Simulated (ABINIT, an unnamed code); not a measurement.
An input for ABINIT 10.8.3 (CaCd2P2 (P-3m1)):

```
acell 3*1.0 Angstrom
rprim 
  4.277000000008 -0.000000000002 0.000000000000
  -2.138500000002 3.703990651994 0.000000000000
  0.000000000000 0.000000000000 7.031000000000
ntypat 3
znucl 20 48 15
natom 5
typat 1 2 2 3 3
xred 
  0.000000000000 0.000000000000 0.000000000000
  0.333333333333 0.666666666667 0.636900000000
  0.666666666667 0.333333333333 0.363100000000
  0.333333333333 0.666666666667 0.240500000000
  0.666666666667 0.333333333333 0.759500000000
pp_dirpath "pseudos"
pseudos "Ca.upf, Cd.upf, P.upf"
ecut 47
ngkpt 3 3 2
nshiftk 1
shiftk 0 0 0
kptopt 1
chksymbreak 0
istwfk *1
occopt 1
irdwfk 1
optdriver 3
nband 71
ecuteps 2.8
inclvkb 2
awtr 1
symchi 1
indata_prefix "in"
outdata_prefix "out"
tmpdata_prefix "tmp"
```

```sh
OMP_NUM_THREADS=1 mpirun -n 8 abinit run.abi > log
```

Question: How long will it take on 8 MPI ranks of Arm Neoverse V2, shared host, and how much memory?

It took 17 s; on shared hardware allow 8.7 s to 35 s. Peak host memory was 2.2 GiB.

[Paths, hosts, dates, memory and timing lines, banners, echoed tables and standing remarks are left out of the program output.]

[Logs are printed without paths, hosts, clocks, repeated set-up lines and the standing remarks that a program may print on its own settings, such as how far it seeks lower states.]

[Runs of the session that timed out or met a known fault of the program may be left out.]

[Hosts, paths, dates, database ids (printed as entryN), source tags and the programs' standing remarks are cut or masked in the printed files.]

[G0W0 gaps are taken among the corrected bands and points alone; a level outside them can change the order at an edge.]

[Where the unnamed code stands beside ABINIT at settings called matched, ABINIT's density can come from a denser mesh and the files from another edition; pairs whose starting gaps differed by over 0.03 eV were left out, so agreement reads better than it is.]
